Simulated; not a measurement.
# ZnS (F-43m): free strain along [001] against strain, fitted and tested on a withheld row

The database entry behind the starting cell differs from later determinations by our own check (about 0.1 % short), so it need not match the best structure at ambient conditions.

System: ZnS (F-43m), 1 S and 1 Zn in the cell. From the study “ZnS (F-43m) under biaxial strain in the (001) plane”.

Method: DFT PBE, scalar-relativistic, plane waves, PAW; PAW set soft_1. Settings shared by all rows: cutoff 420 eV. Only the zone centre was solved, so an instability at another wavevector cannot show here.

Stress is positive in compression; energies are extrapolated to zero smearing, and E0 is that at rest; the axis is the normal of the plane; the edges not held and the atoms are relaxed in each cell.

Computed values, one withheld:

| strain (%) | free strain along [001] (%) |
| --- | --- |
| -4 | 4.506 |
| -3 | 3.389 |
| -2 | 2.269 |
| -1 | 1.137 |
| 0 | 0.000 |
| 1 | ? |
| 2 | -2.342 |
| 3 | -3.536 |
| 4 | -4.750 |

Q: What free strain along [001] should the row at strain = 1 % hold? Fit a suitable law to the other rows.

**Law.** A free edge answers a strain in proportion at first, so a cubic holds the ratio and its change. In symbols, y = c0 + c1 x + c2 x² + c3 x³, both in %, with free strain along [001] in %.

**Fit.** Least squares on 8 rows gives c0 = -0.0053482, c1 = -1.15082, c2 = -0.00738 and c3 = -3.8518e-4.

| strain (%) | computed | fit | computed − fit |
| --- | --- | --- | --- |
| -4 | 4.506 | 4.5045 | 0.0015 |
| -3 | 3.389 | 3.3911 | -0.0021 |
| -2 | 2.269 | 2.2699 | -0.0009 |
| -1 | 1.137 | 1.1385 | -0.0015 |
| 0 | 0.000 | -0.0053 | 0.0053 |
| 2 | -2.342 | -2.3396 | -0.0024 |
| 3 | -3.536 | -3.5346 | -0.0014 |
| 4 | -4.750 | -4.7514 | 0.0014 |

At zero strain the ratio is −c1 = 1.15, which for a (001) plane of a cubic crystal is 2 C12/C11.

**Prediction.** At strain = 1 % the law predicts -1.1639 %. The computed value is -1.165 %, 0.0011 below the prediction (0.1 % of it). The row lies between fitted rows, so this is an interpolation. The miss is smaller than the rms residual of the fit, 0.0024.

Measured cost of this study's runs, whether or not they are used above (PBE, ZnS, 2 atoms, cutoff 420 eV), all on 4 threads of Arm Neoverse V1, shared host:

| run | k-mesh | runs | wall time |
| --- | --- | --- | --- |
| cell relaxation | 10×10×10 | 1 | 3.9 s |
| cell relaxation | 12×12×12 | 9 | 5.2 to 13 s each |
| DFPT phonons | 12×12×12 | 9 | 35 s to 2.2 min each |

[Hosts, paths, dates, database ids (printed as entryN), source tags and the programs' standing remarks are cut or masked in the printed files.]
